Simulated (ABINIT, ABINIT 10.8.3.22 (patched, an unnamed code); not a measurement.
# Converging GW for CsI (Pm-3m) in ABINIT

Wanted: a converged G0W0 gap of CsI (Pm-3m), or an estimate of the limit.

Program: ABINIT 10.8.3.22 (patched build). Level of theory: LDA and many-body steps on it, plane waves. Results are calculated unless marked as measured.

### Step 1. The structure

It takes space group Pm-3m (No. 221, cubic). Conventional cell: a = 4.567 Å, b = 4.567 Å, c = 4.567 Å, α = 90.00°, β = 90.00°, γ = 90.00°. Cs has 8 I at 3.95 Å nearest. Nearest to I lie 8 Cs at 3.95 Å. Farther neighbours and most contacts between anions are not listed.

The cell and positions come from the Crystallography Open Database and are kept as given unless a step says otherwise. Spin-orbit coupling is left out unless a step names it.

### Step 2. Empty states on the mesh, 2×2×2 mesh, 178 bands

This step: ABINIT 10.8.3.22 (patched build); DFT, LDA, plane waves, norm-conserving pseudopotentials.

The sums over transitions need many empty states on a uniform mesh; this step solves for them.

File run.abi:

```
acell 3*1.0 Angstrom
rprim 
  4.566700000000 0.000000000000 0.000000000000
  0.000000000000 4.566700000000 0.000000000000
  0.000000000000 0.000000000000 4.566700000000
ntypat 2
znucl 55 53
natom 2
typat 1 2
xred 
  0.000000000000 0.000000000000 0.000000000000
  0.500000000000 0.500000000000 0.500000000000
pp_dirpath "pseudos"
pseudos "Cs.upf, I.upf"
ecut 31
ngkpt 2 2 2
nshiftk 1
shiftk 0 0 0
kptopt 1
chksymbreak 0
iscf -2
irdden 1
istwfk *1
nband 178
nbdbuf 16
tolwfr 1e-09
nstep 60
prtvol 0
indata_prefix "in"
outdata_prefix "out"
tmpdata_prefix "tmp"
```

Command:

```console
abinit run.abi > log
```

Numbers of over 12 decimals in the logs are rounded to 6 here.

Log:

```text
.Version 10.8.3.22 of ABINIT. v10.8.2 released Aug 2026.

 Symmetries : space group Pm -3 m (#221); Bravais cP (primitive cubic)
[... echo of the input left out ...]
== DATASET  1 ==================================================================
-   mpi_nproc: 1, omp_nthreads: -1 (-1 if OMP is not activated)

--- !DatasetInfo
iteration_state: {dtset: 1, }
dimensions: {natom: 2, nkpt: 4, mband: 178, nsppol: 1, nspinor: 1, nspden: 1, mpw: 5400, }
cutoff_energies: {ecut:  31.0, pawecutdg:  -1.0, }
[...]
2.68706    2.68706    2.68706    2.72867    2.72867    2.72867    2.73303    2.73303
   2.74243    2.77206    2.77206    2.78217    2.78217    2.78217    2.81595    2.81595
   2.81596    2.88314
 prteigrs : prtvol=0 or 1, do not print more k-points.

== END DATASET(S) ==============================================================
================================================================================

 -outvars: echo values of variables after computation  --------
            nband         178
             nkpt           4
          spgroup         221
 [... the other variables as echoed above ...]

 Calculation completed.
```

Run time: 2.3 min. Hardware: 1 MPI rank of Arm Neoverse V1, shared host; peak memory 0.14 GiB.

This step gave:

| Quantity | Value |
| --- | --- |
| gap | 3.524 eV |
| k of the valence top | 0.5, 0.5, 0 |
| k of the conduction bottom | 0, 0, 0 |
| least direct gap | 3.612 eV |
| k points computed | 4 |
| lowest point of the top converged band, above the valence top | 71.8971 eV |

On this mesh the gap is 3.524 eV.

The density comes from a self-consistent run that is not shown.

### Step 3. Screening, 2×2×2 mesh, 27 bands, screening to 62.6 eV

The RPA dielectric matrix is built and inverted for each q.

This step: RPA screening on LDA, plane waves, norm-conserving pseudopotentials.

run.abi: that of step 2 with these lines changed.

```diff
@@ -20,10 +20,11 @@
 chksymbreak 0
-iscf -2
-irdden 1
 istwfk *1
-nband 178
-nbdbuf 16
-tolwfr 1e-09
-nstep 60
-prtvol 0
+occopt 1
+irdwfk 1
+optdriver 3
+nband 27
+ecuteps 2.3
+inclvkb 2
+awtr 1
+symchi 1
 indata_prefix "in"
```

Command:

```console
abinit run.abi > log
```

Log:

```text
.Version 10.8.3.22 of ABINIT. v10.8.2 released Aug 2026.

 Symmetries : space group Pm -3 m (#221); Bravais cP (primitive cubic)
[... echo of the input left out ...]
== DATASET  1 ==================================================================
-   mpi_nproc: 1, omp_nthreads: -1 (-1 if OMP is not activated)

--- !DatasetInfo
iteration_state: {dtset: 1, }
dimensions: {natom: 2, nkpt: 4, mband: 27, nsppol: 1, nspinor: 1, nspden: 1, mpw: 5400, }
cutoff_energies: {ecut:  31.0, pawecutdg:  -1.0, }
electrons: {nelect:   1.60000000E+01, charge:   0.00000000E+00, occopt:   1.00000000E+00, tsmear:   1.00000000E-02, }

 SCREENING: Calculation of the susceptibility and dielectric matrices

 Based on a program developped by R.W. Godby, V. Olevano, G. Onida, and L. Reining.
 Incorporated in ABINIT by V. Olevano, G.-M. Rignanese, and M. Torrent.
.Using double precision arithmetic ; gwpc =  8

[... cell and pseudopotentials left out ...]
--------------------------------------------------------------------------------

 ==== K-mesh for the wavefunctions ====
 Number of points in the irreducible wedge :     4
[... list of points left out ...]
 Together with 48 symmetry operations and time-reversal symmetry
 yields     8 points in the full Brillouin Zone.

 ==== Q-mesh for the screening function ====
 Number of points in the irreducible wedge :     4
[... list of points left out ...]
 Together with 48 symmetry operations and time-reversal symmetry
 yields     8 points in the full Brillouin Zone.

 setmesh: FFT mesh size selected  =    27x   27x   27
          total number of points  =        19683

 vcoul_init : cutoff-mode = AUXILIARY_FUNCTION
 q-points for optical limit:   1
     1)      0.000010    0.000020    0.000030

- screening: taking advantage of time-reversal symmetry
- Maximum band index for partially occupied states nbvw = 8
- Remaining bands to be divided among processors   nbcw = 19
- Number of bands treated by each node ~19

 Number of electrons calculated from density =   16.0000; Expected =   16.0000
 average of density, n =  0.024895
 r_s =    2.1245
 omega_plasma =   15.2200 [eV]

 calculating chi0 at frequencies [eV] :
  1    0.000000E+00    0.000000E+00
  2    0.000000E+00    1.521996E+01

--------------------------------------------------------------------------------
  q-point number  1        q = ( 0.000000, 0.000000, 0.000000) [r.l.u.]
--------------------------------------------------------------------------------
[... chi0 elements left out ...]
 For q-point:  0.000010 0.000020 0.000030
  dielectric constant =   4.1851
  dielectric constant without local fields =   4.9694

  Average fulfillment of the sum rule on Im[epsilon] for q-point    1 :     41.05  [%]
[... wings left out ...]
  q-point number  2        q = ( 0.500000, 0.000000, 0.000000) [r.l.u.]
--------------------------------------------------------------------------------
[... chi0 elements left out ...]
  Average fulfillment of the sum rule on Im[epsilon] for q-point    2 :     64.37  [%]

 [... 2 further q-points ...]
```

The job ended after 4.4 s (1 MPI rank; peak memory 0.13 GiB).

Numbers from this step:

```yaml
eps_infinity_with_local_fields_on_this_mesh_along_the_program_s_q_direction: 4.185
the_same_without_local_fields: 4.969
plasma_frequency: 15.22 eV
plane_waves_in_the_screening_matrix: 93
```

Local fields lower ε∞ by 16 %. On a Γ-centred mesh this coarse the value itself is usually too large, while a short band sum pulls it down.

### Step 4. 27 bands, 62.6 eV

The self-energy is evaluated for the states that the input lists, and the levels follow from it, in one-shot runs by the linearised quasiparticle equation.

This step: G0W0 on LDA, plane waves, norm-conserving pseudopotentials.

run.abi: that of step 3 with these lines changed.

```diff
@@ -23,8 +23,17 @@
 irdwfk 1
-optdriver 3
+optdriver 4
 nband 27
+gwcalctyp 0
+ecutsigx 31
+symsigma 1
+nkptgw 2
+kptgw 
+  0.5000000000 0.5000000000 0.0000000000
+  0.0000000000 0.0000000000 0.0000000000
+bdgw 
+  6 10
+  6 11
 ecuteps 2.3
-inclvkb 2
-awtr 1
-symchi 1
+irdscr 1
+ppmodel 1
 indata_prefix "in"
```

Command:

```console
abinit run.abi > log
```

Log:

```text
.Version 10.8.3.22 of ABINIT. v10.8.2 released Aug 2026.

 Symmetries : space group Pm -3 m (#221); Bravais cP (primitive cubic)
[... echo of the input left out ...]
== DATASET  1 ==================================================================
-   mpi_nproc: 1, omp_nthreads: -1 (-1 if OMP is not activated)

--- !DatasetInfo
iteration_state: {dtset: 1, }
dimensions: {natom: 2, nkpt: 4, mband: 27, nsppol: 1, nspinor: 1, nspden: 1, mpw: 5400, }
cutoff_energies: {ecut:  31.0, pawecutdg:  -1.0, }
electrons: {nelect:   1.60000000E+01, charge:   0.00000000E+00, occopt:   1.00000000E+00, tsmear:   1.00000000E-02, }

 SIGMA: Calculation of the GW corrections

 Based on a program developped by R.W. Godby, V. Olevano, G. Onida, and L. Reining.
 Incorporated in ABINIT by V. Olevano, G.-M. Rignanese, and M. Torrent.
.Using double precision arithmetic ; gwpc =  8

[... cell and pseudopotentials left out ...]
--------------------------------------------------------------------------------

 ==== K-mesh for the wavefunctions ====
 Number of points in the irreducible wedge :     4
[... list of points left out ...]
 Together with 48 symmetry operations and time-reversal symmetry
 yields     8 points in the full Brillouin Zone.

 ==== Q-mesh for screening function ====
 Number of points in the irreducible wedge :     4
[... list of points left out ...]
 Together with 48 symmetry operations and time-reversal symmetry
 yields     8 points in the full Brillouin Zone.

 vcoul_init : cutoff-mode = AUXILIARY_FUNCTION
 q-points for optical limit:   1
     1)      0.000010    0.000020    0.000030
 setmesh: FFT mesh size selected  =    45x   45x   45
          total number of points  =        91125

 Number of electrons calculated from density =   16.0000; Expected =   16.0000
 average of density, n =  0.024895
 r_s =    2.1245
 omega_plasma =   15.2200 [eV]

 === KS Band Gaps ===
  >>>> For spin  1
   Minimum direct gap =   3.6119 [eV], located at k-point      :   0.0000  0.0000  0.0000
   Fundamental gap    =   3.5238 [eV], Top of valence bands at :   0.5000  0.5000  0.0000
                                       Bottom of conduction at :   0.0000  0.0000  0.0000
 SIGMA fundamental parameters:
 PLASMON POLE MODEL  1
 number of plane-waves for SigmaX                 5257
 number of plane-waves for SigmaC and W             93
 number of plane-waves for wavefunctions          5257
 number of bands                                    27
 number of independent spin polarizations            1
 number of spinorial components                      1
 number of k-points in IBZ                           4
 number of q-points in IBZ                           4
 number of symmetry operations                      48
 number of k-points in BZ                            8
 number of q-points in BZ                            8
 number of frequencies for dSigma/dE                 9
 frequency step for dSigma/dE [eV]                0.25
 number of omega for Sigma on real axis              0
 max omega for Sigma on real axis  [eV]           0.00
 zcut for avoiding poles [eV]                     0.10

 EPSILON^-1 parameters (SCR file):
 dimension of the eps^-1 matrix on file             93
 dimension of the eps^-1 matrix used                93
 number of plane-waves for wavefunctions          5257
 number of bands                                    27
 number of q-points in IBZ                           4
 number of frequencies                               2
 number of real frequencies                          1
 number of imag frequencies                          1

 matrix elements of self-energy operator (all in [eV])

 Perturbative Calculation

--- !SelfEnergy_ee
iteration_state: {dtset: 1, }
kpoint     : [   0.500,    0.500,    0.000, ]
spin       : 1
KS_gap     :    4.002
QP_gap     :    5.812
Delta_QP_KS:    1.809
data: !SigmaeeData |
     Band     E0 <VxcDFT>   SigX SigC(E0)      Z dSigC/dE  Sig(E)    E-E0       E
        6   0.350 -10.663 -13.698   2.453   0.811  -0.234 -11.135  -0.471  -0.121
        7   0.350 -10.663 -13.698   2.453   0.811  -0.234 -11.135  -0.471  -0.121
        8   1.222 -11.107 -14.121   2.557   0.814  -0.228 -11.479  -0.371   0.850
        9   5.224  -7.252  -2.994  -2.550   0.842  -0.187  -5.813   1.438   6.662
       10   5.954  -7.778  -3.378  -2.531   0.843  -0.186  -6.203   1.575   7.530

--- !SelfEnergy_ee
iteration_state: {dtset: 1, }
kpoint     : [   0.000,    0.000,    0.000, ]
spin       : 1
KS_gap     :    3.612
QP_gap     :    5.475
Delta_QP_KS:    1.864
data: !SigmaeeData |
     Band     E0 <VxcDFT>   SigX SigC(E0)      Z dSigC/dE  Sig(E)    E-E0       E
        6   1.133 -11.097 -14.092   2.533   0.814  -0.228 -11.473  -0.375   0.758
        7   1.133 -11.097 -14.092   2.533   0.814  -0.228 -11.473  -0.375   0.758
        8   1.133 -11.097 -14.092   2.533   0.814  -0.228 -11.473  -0.375   0.758
        9   4.745  -7.332  -2.931  -2.641   0.846  -0.183  -5.844   1.488   6.234
       10   5.209  -7.250  -3.012  -2.558   0.841  -0.189  -5.837   1.413   6.622
       11   5.209  -7.250  -3.012  -2.558   0.841  -0.189  -5.837   1.413   6.622

== END DATASET(S) ==============================================================
================================================================================

 -outvars: echo values of variables after computation  --------
           etotal      0.0000000000E+00
            nband          27
             nkpt           4
          spgroup         221
 [... the other variables as echoed above ...]

 Calculation completed.
```

Elapsed: 3.9 s, on 1 MPI rank; peak memory 0.17 GiB.

Numbers from this step:

| Item | Value |
| --- | --- |
| G0W0 gap on the points computed | 5.384 eV |
| starting gap on the mesh | 3.524 eV |
| k of the valence top | 0.5, 0.5, 0 |
| k of the conduction bottom | 0, 0, 0 |
| Z at the valence top | 0.814 |
| Z at the conduction bottom | 0.846 |
| least direct G0W0 gap on the computed points | 5.476 eV |

The gap on the mesh goes from 3.52 eV to 5.38 eV, a correction of +1.86 eV.

### Step 5. Screening, 2×2×2 mesh, 71 bands, screening to 114.3 eV

This step: RPA screening on LDA, plane waves, norm-conserving pseudopotentials.

run.abi: that of step 4 with these lines changed.

```diff
@@ -23,17 +23,8 @@
 irdwfk 1
-optdriver 4
-nband 27
-gwcalctyp 0
-ecutsigx 31
-symsigma 1
-nkptgw 2
-kptgw 
-  0.5000000000 0.5000000000 0.0000000000
-  0.0000000000 0.0000000000 0.0000000000
-bdgw 
-  6 10
-  6 11
-ecuteps 2.3
-irdscr 1
-ppmodel 1
+optdriver 3
+nband 71
+ecuteps 4.2
+inclvkb 2
+awtr 1
+symchi 1
 indata_prefix "in"
```

Command:

```console
abinit run.abi > log
```

Log:

```text
.Version 10.8.3.22 of ABINIT. v10.8.2 released Aug 2026.

 Symmetries : space group Pm -3 m (#221); Bravais cP (primitive cubic)
[... echo of the input left out ...]
== DATASET  1 ==================================================================
-   mpi_nproc: 1, omp_nthreads: -1 (-1 if OMP is not activated)

--- !DatasetInfo
iteration_state: {dtset: 1, }
dimensions: {natom: 2, nkpt: 4, mband: 71, nsppol: 1, nspinor: 1, nspden: 1, mpw: 5400, }
cutoff_energies: {ecut:  31.0, pawecutdg:  -1.0, }
electrons: {nelect:   1.60000000E+01, charge:   0.00000000E+00, occopt:   1.00000000E+00, tsmear:   1.00000000E-02, }

 SCREENING: Calculation of the susceptibility and dielectric matrices

 Based on a program developped by R.W. Godby, V. Olevano, G. Onida, and L. Reining.
 Incorporated in ABINIT by V. Olevano, G.-M. Rignanese, and M. Torrent.
.Using double precision arithmetic ; gwpc =  8

[... cell and pseudopotentials left out ...]
--------------------------------------------------------------------------------

 ==== K-mesh for the wavefunctions ====
 Number of points in the irreducible wedge :     4
[... list of points left out ...]
 Together with 48 symmetry operations and time-reversal symmetry
 yields     8 points in the full Brillouin Zone.

 ==== Q-mesh for the screening function ====
 Number of points in the irreducible wedge :     4
[... list of points left out ...]
 Together with 48 symmetry operations and time-reversal symmetry
 yields     8 points in the full Brillouin Zone.

 setmesh: FFT mesh size selected  =    30x   30x   30
          total number of points  =        27000

 vcoul_init : cutoff-mode = AUXILIARY_FUNCTION
 q-points for optical limit:   1
     1)      0.000010    0.000020    0.000030

- screening: taking advantage of time-reversal symmetry
- Maximum band index for partially occupied states nbvw = 8
- Remaining bands to be divided among processors   nbcw = 63
- Number of bands treated by each node ~63

 Number of electrons calculated from density =   16.0000; Expected =   16.0000
 average of density, n =  0.024895
 r_s =    2.1245
 omega_plasma =   15.2200 [eV]

 calculating chi0 at frequencies [eV] :
  1    0.000000E+00    0.000000E+00
  2    0.000000E+00    1.521996E+01

--------------------------------------------------------------------------------
  q-point number  1        q = ( 0.000000, 0.000000, 0.000000) [r.l.u.]
--------------------------------------------------------------------------------
[... chi0 elements left out ...]
 For q-point:  0.000010 0.000020 0.000030
  dielectric constant =   4.1961
  dielectric constant without local fields =   5.0159

  Average fulfillment of the sum rule on Im[epsilon] for q-point    1 :     77.36  [%]
[... wings left out ...]
  q-point number  2        q = ( 0.500000, 0.000000, 0.000000) [r.l.u.]
--------------------------------------------------------------------------------
[... chi0 elements left out ...]
  Average fulfillment of the sum rule on Im[epsilon] for q-point    2 :     89.29  [%]

 [... 2 further q-points ...]
```

Elapsed: 11 s, on 1 MPI rank; peak memory 0.23 GiB.

This step gave:

```
ε∞ with local fields, on this mesh, along the program's q direction : 4.196
the same without local fields                                       : 5.016
plasma frequency                                                    : 15.22 eV
plane waves in the screening matrix                                 : 251
```

(Continued in part 2 of 2.)

[Paths, hosts, dates, memory and timing lines, banners, echoed tables and standing remarks are left out of the program output.]

[Logs are printed without paths, hosts, clocks, repeated set-up lines and the standing remarks that a program may print on its own settings, such as how far it seeks lower states.]

[Runs of the session that timed out or met a known fault of the program may be left out.]

[Hosts, paths, dates, database ids (printed as entryN), source tags and the programs' standing remarks are cut or masked in the printed files.]

[G0W0 gaps are taken among the corrected bands and points alone; a level outside them can change the order at an edge.]

[Where the unnamed code stands beside ABINIT at settings called matched, ABINIT's density can come from a denser mesh and the files from another edition; pairs whose starting gaps differed by over 0.03 eV were left out, so agreement reads better than it is.]
